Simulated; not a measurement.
# Collinear magnetic orders of GdIn

Wanted: the moments of GdIn and the energy of each order that was tried.

Main program and level: unnamed code; PBE with U = 6 eV on Gd f; plane-wave spin-polarised DFT, collinear, PAW, self-consistent single point; PAW set soft_1.

## (1) The starting structure

Symmetry: P4/mmm, No. 123, tetragonal system. Conventional cell: a = 3.830 Å, b = 3.830 Å, c = 3.640 Å, α = 90.00°, β = 90.00°, γ = 90.00°. Nearest to Gd lie 8 In at 3.26 Å and 2 Gd at 3.64 Å. Nearest to In lie 8 Gd at 3.26 Å and 2 In at 3.64 Å. Farther neighbours are not listed.

## (2) Run 1 (ferro +)

The density is converged from the given moments; the state reached depends on that start.

All moments start parallel, the simplest order.

Contents of input.yaml:

```yaml
crystal:
  lattice:
    - [3.83, 0.0, 0.0]
    - [0.0, 3.83, 0.0]
    - [0.0, 0.0, 3.64]
  atoms:
    - { symbol: Gd, position: [0.0, 0.0, 0.0], spin: 7.0 }
    - { symbol: In, position: [0.5, 0.5, 0.5] }
magnetization:
  spin_polarized: true
kpoints:
  mp_grid: { grid: [8, 8, 8] }
hamiltonian:
  xc: pbe
  hubbard: { sites: [{ species: Gd, l: f, u_eff: 6.0 }] }
  pseudopotentials: { kind: paw, paw: { folder: soft_1 } }
scf:
  occupations: { method: fermi_dirac, width: 0.05 }
  lower_state_search: "off"
checkpoint:
  write: ground.run
  compress: false
  write_wavefunctions: false
  write_every: 100000
```

On the command line:

```bash
dft run input.yaml --threads 4 --pin off --max-ram 8192MiB --backend cpu --events-out ev --progress --plain --runs-dir out
```

Numbers of over 12 decimals in the logs are rounded to 6 here.

Log:

```text
Gd: projections on atomic orbitals take those of the free atom [Kr 4d10] 4f7 5s2 5p6 5d1 6s2, of charge +0.00 (hamiltonian.pseudopotentials.projection_atoms); the dataset's partial waves leave at most 9.8e-5 of an orbital's norm unspanned inside its sphere
In: projections on atomic orbitals take those of the free atom [Kr] 4d10 5s2 5p1, of charge +0.00 (hamiltonian.pseudopotentials.projection_atoms); the dataset's partial waves leave at most 3.9e-6 of an orbital's norm unspanned inside its sphere
Engine: dft, aarch64-unknown-linux-gnu
Pseudopotentials: kind: paw
Pseudopotential: Gd, paw, valence charge 18, recommended cutoff 420 eV (normal), soft_1/Gd.paw
Pseudopotential: In, paw, valence charge 13, recommended cutoff 420 eV (normal), soft_1/In.paw
Functional definition: PBE
  parameter kappa = 0.804
  parameter beta = 0.066725
  exchange = pbe_x(kappa = kappa, mu = beta*pi^2/3)
  correlation = pbe_c(beta = beta)
Crystal: 2 atoms, lattice volume = 53.395 Å³
Basis set: ecut = 420 eV, 1029 PW (Γ)
Bands: 23, of which v1, the nominal top of the filled ones, is band 16 counted from 1 (15 counted from 0)
Symmetry: 16 space group operations
Space group: P4/mmm (ITA 123), of the structure as read, at distance tolerance 3.8e-5 Å
Magnetic group: BNS 123.339 (UNI 999), of the structure as read, at distance tolerance 3.8e-5 Å
k-points: 75 of 512
Non-local potential: Gd, projectors of the file, l = 0: 3, l = 1: 2, l = 2: 2, l = 3: 3
Non-local potential: In, projectors of the file, l = 0: 2, l = 1: 2, l = 2: 2, l = 3: 1
PAW form: soft (Blöchl's): semilocal exchange-correlation on the pseudo side does not see the compensation charge
PAW one-centre angular grid: Gd, 590 points (default); XC on 64 Gauss nodes
PAW one-centre angular grid: In, 590 points (default); XC on 64 Gauss nodes
Initial density: superposition of atomic densities (chi_scale 0.1, normalization cell)
Starting moments: Σ|m| = 7 μB on 1 of 2 sites
Initial wavefunctions: pseudopotential atomic-orbital guess
Functional: x = pbe(κ = 0.804, μ = 0.219515), c = pbe(β = 0.066725)
SCF iter   1: F=—  HF=-14929.004194 eV  |F-HF|=—  |Δ(HF+E_count)|=         —  Δρ=2.33e-1 (↑1.77e-1 ↓2.33e-1)  dr2=1.66e0  dr2_m=2.05e1  M=7.724 μB ∫|m|=7.773 μB  β_m=1.00  ethr=3.10e-3  ⟨swp⟩=5.9  Hψ=14771  notcnv=0
preconditioner: auto → Kerker (q_TF=auto, 2.492 Å⁻¹)  [metal: Δε(μ)=0.016 eV  Ē_g=14.049 eV  σ=0.050 eV  W_gap=0.08  n_scr=18 (ndim 8)  ℏωp=27.4 eV  f_vac=0.000  D(μ)=1.53/eV (n_scr^D=6)]
spin=Collinear: Kerker preconditioning applied to the charge; magnetization (m = ρ↑ − ρ↓) channel mixes plain (no charge-response kernel on spin).
SCF iter   2: F=—  HF=-14925.787917 eV  |F-HF|=—  |Δ(HF+E_count)|=    3.22e0  Δρ=3.30e-2 (↑9.77e-3 ↓3.30e-2)  dr2=6.58e-1  dr2_m=1.28e-1  M=7.509 μB ∫|m|=7.609 μB  β_m=0.30  ethr=3.10e-3  ⟨swp⟩=3.0  Hψ=8786  notcnv=0  defer=111
SCF iter   3: F=—  HF=-14928.935254 eV  |F-HF|=—  |Δ(HF+E_count)|=    3.15e0  Δρ=1.70e-2 (↑1.40e-2 ↓1.70e-2)  dr2=6.56e-2  dr2_m=1.07e-1  M=7.495 μB ∫|m|=7.595 μB  β_m=0.30  ethr=2.12e-3  ⟨swp⟩=2.9  Hψ=7297  notcnv=0  defer=111
SCF iter   4: F=—  HF=-14930.232197 eV  |F-HF|=—  |Δ(HF+E_count)|=    1.30e0  Δρ=1.39e-2 (↑1.39e-2 ↓9.84e-3)  dr2=1.00e-2  dr2_m=6.75e-2  M=7.478 μB ∫|m|=7.577 μB  β_m=1.00  ethr=2.12e-4  ⟨swp⟩=3.3  Hψ=8618  notcnv=0  defer=112
SCF iter   5: F=—  HF=-14930.734929 eV  |F-HF|=—  |Δ(HF+E_count)|=   5.03e-1  Δρ=4.65e-3 (↑4.65e-3 ↓1.36e-3)  dr2=7.81e-3  dr2_m=1.91e-3  M=7.418 μB ∫|m|=7.525 μB  β_m=0.30  ethr=3.24e-5  ⟨swp⟩=2.5  Hψ=7215  notcnv=0  defer=112
SCF iter   6: F=—  HF=-14931.075200 eV  |F-HF|=—  |Δ(HF+E_count)|=   3.40e-1  Δρ=2.60e-3 (↑2.60e-3 ↓1.09e-3)  dr2=2.41e-3  dr2_m=8.89e-4  M=7.405 μB ∫|m|=7.512 μB  β_m=0.30  ethr=2.52e-5  ⟨swp⟩=2.4  Hψ=7208  notcnv=0  defer=112
SCF iter   7: F=—  HF=-14931.243740 eV  |F-HF|=—  |Δ(HF+E_count)|=   1.69e-1  Δρ=1.07e-3 (↑1.07e-3 ↓8.92e-4)  dr2=9.16e-5  dr2_m=4.59e-4  M=7.392 μB ∫|m|=7.500 μB  β_m=0.30  ethr=7.76e-6  ⟨swp⟩=2.5  Hψ=6800  notcnv=0  defer=112
SCF iter   8: F=—  HF=-14931.328479 eV  |F-HF|=—  |Δ(HF+E_count)|=   8.47e-2  Δρ=8.53e-4 (↑8.53e-4 ↓7.90e-4)  dr2=1.74e-5  dr2_m=3.24e-4  M=7.385 μB ∫|m|=7.492 μB  β_m=0.30  ethr=2.95e-7  ⟨swp⟩=2.8  Hψ=7477  notcnv=0  defer=112
SCF iter   9: F=—  HF=-14931.371898 eV  |F-HF|=—  |Δ(HF+E_count)|=   4.34e-2  Δρ=7.09e-4 (↑7.09e-4 ↓6.87e-4)  dr2=8.60e-6  dr2_m=2.37e-4  M=7.378 μB ∫|m|=7.485 μB  β_m=0.30  ethr=5.60e-8  ⟨swp⟩=3.0  Hψ=8277  notcnv=0  defer=112
SCF iter  10: F=—  HF=-14931.393300 eV  |F-HF|=—  |Δ(HF+E_count)|=   2.14e-2  Δρ=6.41e-4 (↑6.41e-4 ↓5.88e-4)  dr2=1.33e-5  dr2_m=1.82e-4  M=7.372 μB ∫|m|=7.480 μB  β_m=0.30  ethr=2.77e-8  ⟨swp⟩=3.0  Hψ=7758  notcnv=0  defer=109
[...]
SCF iter  12: F=—  HF=-14931.409486 eV  |F-HF|=—  |Δ(HF+E_count)|=   5.40e-3  Δρ=4.66e-4 (↑4.66e-4 ↓4.38e-4)  dr2=1.33e-6  dr2_m=9.98e-5  M=7.364 μB ∫|m|=7.471 μB  β_m=0.30  ethr=5.28e-9  ⟨swp⟩=3.0  Hψ=8411  notcnv=0  defer=109
SCF iter  13: F=—  HF=-14931.412250 eV  |F-HF|=—  |Δ(HF+E_count)|=   2.76e-3  Δρ=3.86e-4 (↑3.48e-4 ↓3.86e-4)  dr2=2.45e-6  dr2_m=6.52e-5  M=7.360 μB ∫|m|=7.468 μB  β_m=0.30  ethr=4.29e-9  ⟨swp⟩=3.1  Hψ=7639  notcnv=0  defer=109
SCF iter  14: F=—  HF=-14931.413637 eV  |F-HF|=—  |Δ(HF+E_count)|=   1.39e-3  Δρ=3.15e-4 (↑2.96e-4 ↓3.15e-4)  dr2=6.01e-7  dr2_m=4.55e-5  M=7.358 μB ∫|m|=7.465 μB  β_m=0.30  ethr=4.29e-9  ⟨swp⟩=3.0  Hψ=6660  notcnv=0  defer=109
Mixer restart at iter 14: flushing history
spin-set hold released at iteration 14 (site moments contracting): the magnetisation degrees of freedom join the quasi-Newton model from the next iteration; the mixer history was flushed
SCF iter  15: F=—  HF=-14931.414344 eV  |F-HF|=—  |Δ(HF+E_count)|=   7.07e-4  Δρ=2.58e-4 (↑2.51e-4 ↓2.58e-4)  dr2=4.09e-7  dr2_m=3.17e-5  M=7.355 μB ∫|m|=7.462 μB  β_m=0.65  ethr=1.94e-9  ⟨swp⟩=3.0  Hψ=7446  notcnv=0  defer=109
SCF iter  16: F=—  HF=-14931.415110 eV  |F-HF|=—  |Δ(HF+E_count)|=   7.66e-4  Δρ=9.79e-5 (↑9.79e-5 ↓8.01e-5)  dr2=1.08e-6  dr2_m=3.80e-6  M=7.347 μB ∫|m|=7.454 μB  β_m=0.82  ethr=1.32e-9  ⟨swp⟩=3.7  Hψ=9307  notcnv=0  defer=109
SCF iter  17: F=—  HF=-14931.415126 eV  |F-HF|=—  |Δ(HF+E_count)|=   1.57e-5  Δρ=5.61e-5 (↑5.61e-5 ↓4.82e-5)  dr2=3.88e-7  dr2_m=1.30e-6  M=7.344 μB ∫|m|=7.451 μB  β_m=0.91  ethr=1.32e-9  ⟨swp⟩=2.9  Hψ=6500  notcnv=0  defer=109
SCF iter  18: F=—  HF=-14931.415136 eV  |F-HF|=—  |Δ(HF+E_count)|=   9.75e-6  Δρ=1.77e-5 (↑1.77e-5 ↓1.65e-5)  dr2=1.04e-7  dr2_m=1.32e-7  M=7.341 μB ∫|m|=7.448 μB  β_m=0.96  ethr=1.25e-9  ⟨swp⟩=3.0  Hψ=7480  notcnv=0  defer=108
SCF iter  19: F=—  HF=-14931.415137 eV  |F-HF|=—  |Δ(HF+E_count)|=   9.99e-7  Δρ=1.24e-5 (↑1.24e-5 ↓5.57e-6)  dr2=7.30e-8  dr2_m=2.22e-8  M=7.341 μB ∫|m|=7.447 μB  β_m=0.80  ethr=3.23e-10  ⟨swp⟩=3.6  Hψ=8982  notcnv=0
SCF iter  20: F=-14931.415137 eV  HF=-14931.415137 eV  |F-HF|=1.62e-9  |Δ(HF+E_count)|=   9.40e-9  Δρ=2.06e-6 (↑2.04e-6 ↓2.06e-6)  dr2=4.20e-9  dr2_m=1.12e-9  M=7.340 μB ∫|m|=7.447 μB  ethr=2.36e-10  ⟨swp⟩=3.0  Hψ=8538  notcnv=0
SCF 1 converged in 20 iterations: F = -14931.415137 eV  dr2 = 4.20e-9
  greatest PAW one-centre occupation: 0.997 electrons in one spin orbital (limit 2), on the Gd atom at site 0 (counted from 0), in its partial waves of l = 0
SCF converged after 20 iterations
Magnetization: 7.3402 μB (19.1701 up, 11.8299 down)
Absolute magnetization: 7.4480 μB (∫|ρ↑−ρ↓|, with the PAW one-centre terms)
Spin contamination: 0.0243 ħ² per cell (⟨S²⟩ above its minimum at these occupations)
Per-site moments (μB) at R_I (Å): [(7.218173070684, 1.345967), (-0.041517, 1.345967)]
Free energy (F): -14931.415137 eV
Harris-Foulkes:  -14931.415137 eV  (|F-HF|=1.62e-9)
Internal energy: -14931.402865 eV  (E = F + TS)
E sigma→0 (E₀):  -14931.409001 eV
Entropy (-TS):   -0.012271 eV (-6.136 meV/atom)
Fermi energy:    12.931408 eV
--- Per-component energies (eV) ---
  E_band       = -39.528404
  E_kinetic    = 577.081461
  E_local      = -3064.132262  (includes V_loc(G=0)·N_el)
  E_nonlocal   = 772.712625
  E_hartree    = 1250.014304
  E_xc         = -361.013863
  E_vxc        = -308.823169  (∫ρ·V_xc dr)
  E_hubbard    = 0.056468  (on-site DFT+U / exact-exchange correction)
  E_vhub       = -20.922034  (the Hubbard potential's part of the band-sum identity)
  E_paw        = -10714.363198  (= ΣΔE_a)
  E_vpaw       = -495.471336  (= ΣTr[D̂ρ^β])
  E_aug_tail   = 0.000154  (compensation charges beyond the density's cutoff)
  E_ewald      = -3391.758555
  E_smearing   = -0.012271  (= −TS)
  E_closure    = 0.000000  (closes the sum)
  Σ components = -14931.415137   (vs F -14931.415137, Δ=0.00e0)
Occupation matrices written to <dir>
```

Wall time 6.5 s (4 threads of Arm Neoverse V1, shared host); peak memory 0.47 GiB; 24 s of CPU time.

Site moment by atom:

```csv
atom,site moment (μB)
Gd1,7.22
In2,-0.04
```

The run ends ferromagnetic, with moments up to 7.22 μB.

## (3) Run 2 (antiferro q=(1/2,1/2,0) +−)

Wavevectors q are in fractions of the reciprocal vectors of the first cell as typed.

Opposed moments come next; the k mesh has the same density, so that energies compare.

The cell is doubled to 4 atoms to hold this order.

input.yaml, the sections that differ from step 2:

```yaml
crystal:
  lattice:
    - [7.66, 0.0, 0.0]
    - [3.83, 3.83, 0.0]
    - [0.0, 0.0, 3.64]
  atoms:
    - { symbol: Gd, position: [0.0, 0.0, 0.0], spin: 7.0 }
    - { symbol: Gd, position: [0.5, 0.0, 0.0], spin: -7.0 }
    - { symbol: In, position: [0.0, 0.5, 0.5] }
    - { symbol: In, position: [0.5, 0.5, 0.5] }
kpoints:
  mp_grid: { grid: [4, 8, 8] }
# magnetization, hamiltonian, scf, checkpoint: as in step 2
```

Log:

```text
[...]
Crystal: 4 atoms, lattice volume = 106.790 Å³
Basis set: ecut = 420 eV, 2073 PW (Γ)
Bands: 46, of which v1, the nominal top of the filled ones, is band 31 counted from 1 (30 counted from 0)
Symmetry: 16 space group operations
[...]
k-points: 45 of 256
[...]
Starting moments: Σ|m| = 14 μB on 2 of 4 sites
Starting magnetic order: antiferromagnet; a translation exchanges its spin sublattices: spin-degenerate at every k-point
[...]
SCF iter   1: F=—  HF=-29858.216876 eV  |F-HF|=—  |Δ(HF+E_count)|=         —  Δρ=2.07e-1 (↑2.07e-1 ↓2.07e-1)  dr2=3.29e0  dr2_m=4.12e1  M=0.000 μB ∫|m|=15.580 μB  β_m=1.00  ethr=3.10e-3  ⟨swp⟩=5.8  Hψ=8041  notcnv=0  defer=7
[...]
SCF iter  13: F=-29862.863839 eV  HF=-29862.863839 eV  |F-HF|=1.71e-10  |Δ(HF+E_count)|=   3.67e-8  Δρ=1.06e-6 (↑1.06e-6 ↓1.06e-6)  dr2=5.26e-9  dr2_m=3.87e-10  M=0.000 μB ∫|m|=15.090 μB  ethr=1.61e-10  ⟨swp⟩=3.1  Hψ=4987  notcnv=0
SCF 1 converged in 13 iterations: F = -29862.863839 eV  dr2 = 5.26e-9
[...]
SCF converged after 13 iterations
Magnetization: 0.0000 μB (31.0000 up, 31.0000 down)
Absolute magnetization: 15.0938 μB (∫|ρ↑−ρ↓|, with the PAW one-centre terms)
[...]
Per-site moments (μB) at R_I (Å): [(7.269276, 1.345967), (-7.269276, 1.345967), (-6.267535705718756e-16, 1.345967), (8.161070497398292e-16, 1.345967)]
Free energy (F): -29862.863839 eV
[...]
Internal energy: -29862.850746 eV  (E = F + TS)
E sigma→0 (E₀):  -29862.857292 eV
Entropy (-TS):   -0.013093 eV (-3.273 meV/atom)
Fermi energy:    12.859952 eV
[...]
Occupation matrices written to <dir>
```

Run time: 5.9 s. Hardware: 4 threads; peak memory 0.71 GiB; 23 s of CPU time.

Site moment by atom:

```csv
atom,site moment (μB)
Gd1,7.27
Gd2,-7.27
In3,0.00
In4,0.00
```

The run ends antiferromagnetic, with moments up to 7.27 μB, 8.39 meV an atom below the first run in free energy.

## (4) Run 3 (antiferro q=(1/2,1/2,1/2) +−)

A self-consistent run from these starting moments shows which magnetic state they lead to.

This order needs a doubled cell of 4 atoms.

This run holds the same structure in another cell (c 3.640 → 5.284 Å, α 90.0 → 59.2°, β 90.0 → 43.5°).

input.yaml, the sections that differ from step 3:

```yaml
crystal:
  lattice:
    - [7.66, 0.0, 0.0]
    - [3.83, 3.83, 0.0]
    - [3.83, 0.0, 3.64]
  atoms:
    - { symbol: Gd, position: [0.0, 0.0, 0.0], spin: 7.0 }
    - { symbol: Gd, position: [0.5, 0.0, 0.0], spin: -7.0 }
    - { symbol: In, position: [0.75, 0.5, 0.5] }
    - { symbol: In, position: [0.25, 0.5, 0.5] }
# magnetization, kpoints, hamiltonian, scf, checkpoint: as in step 3
```

Log:

```text
[...]
Crystal: 4 atoms, lattice volume = 106.790 Å³
Basis set: ecut = 420 eV, 2085 PW (Γ)
Bands: 46, of which v1, the nominal top of the filled ones, is band 31 counted from 1 (30 counted from 0)
Symmetry: 16 space group operations
[...]
k-points: 39 of 256
[...]
Starting moments: Σ|m| = 14 μB on 2 of 4 sites
[...]
Per-site moments (μB) at R_I (Å): [(7.169771, 1.345967), (-7.169771, 1.345967), (3.0468169786323183e-17, 1.345967), (-4.5314176982181604e-17, 1.345967)]
Free energy (F): -29862.809641 eV
[...]
Internal energy: -29862.793355 eV  (E = F + TS)
E sigma→0 (E₀):  -29862.801498 eV
Entropy (-TS):   -0.016286 eV (-4.071 meV/atom)
Fermi energy:    12.854294 eV
[...]
Occupation matrices written to <dir>
[key lines of the parts left out:]
SCF converged after 12 iterations
Magnetization: 0.0000 μB (31.0000 up, 31.0000 down)
```

The job ended after 4.2 s (4 threads; peak memory 0.69 GiB).

Site moment by atom:

```csv
atom,site moment (μB)
Gd1,7.17
Gd2,-7.17
In3,0.00
In4,0.00
```

The run ends antiferromagnetic, with moments up to 7.17 μB, 5.16 meV an atom above the first run in free energy.

## (5) Order 4, typed as antiferro q=(0,1/2,0) +−

The cell is doubled to 4 atoms to hold this order.

This run holds the same structure in another cell (a 7.660 → 3.830 Å, b 5.416 → 7.660 Å, c 5.284 → 3.640 Å, α 59.2 → 90.0°, β 43.5 → 90.0°, γ 45.0 → 90.0°).

input.yaml, the sections that differ from step 4:

```yaml
crystal:
  lattice:
    - [3.83, 0.0, 0.0]
    - [0.0, 7.66, 0.0]
    - [0.0, 0.0, 3.64]
  atoms:
    - { symbol: Gd, position: [0.0, 0.0, 0.0], spin: 7.0 }
    - { symbol: Gd, position: [0.0, 0.5, 0.0], spin: -7.0 }
    - { symbol: In, position: [0.5, 0.25, 0.5] }
    - { symbol: In, position: [0.5, 0.75, 0.5] }
kpoints:
  mp_grid: { grid: [8, 4, 8] }
# magnetization, hamiltonian, scf, checkpoint: as in step 4
```

Log:

```text
[...]
Crystal: 4 atoms, lattice volume = 106.790 Å³
Basis set: ecut = 420 eV, 2077 PW (Γ)
Bands: 46, of which v1, the nominal top of the filled ones, is band 31 counted from 1 (30 counted from 0)
Symmetry: 8 space group operations
[...]
k-points: 75 of 256
[...]
Starting moments: Σ|m| = 14 μB on 2 of 4 sites
[...]
Per-site moments (μB) at R_I (Å): [(7.303243, 1.345967), (-7.303243, 1.345967), (-3.7885583731698606e-16, 1.345967), (4.0985146420178683e-16, 1.345967)]
Free energy (F): -29862.901208 eV
[...]
Internal energy: -29862.884976 eV  (E = F + TS)
E sigma→0 (E₀):  -29862.893092 eV
Entropy (-TS):   -0.016232 eV (-4.058 meV/atom)
Fermi energy:    12.859813 eV
[...]
Occupation matrices written to <dir>
[key lines of the parts left out:]
SCF converged after 16 iterations
Magnetization: 0.0000 μB (31.0000 up, 31.0000 down)
```

Elapsed: 13 s, on 4 threads; peak memory 0.89 GiB.

The run ends antiferromagnetic, with moments up to 7.30 μB, 17.7 meV an atom below the first run in free energy.

(Part 1 of 2 ends here.)

[Logs and program files are shortened in this print: banners, set-up blocks, solver, clock and traceback lines can be left out without a mark of their own.]

[Logs are printed without paths, hosts, clocks, repeated set-up lines and the standing remarks that a program may print on its own settings, such as how far it seeks lower states.]

[Hosts, paths, dates, database ids (printed as entryN), source tags and the programs' standing remarks are cut or masked in the printed files.]

[Where a cell is said to come from a database of computed structures, the database is the Materials Project.]
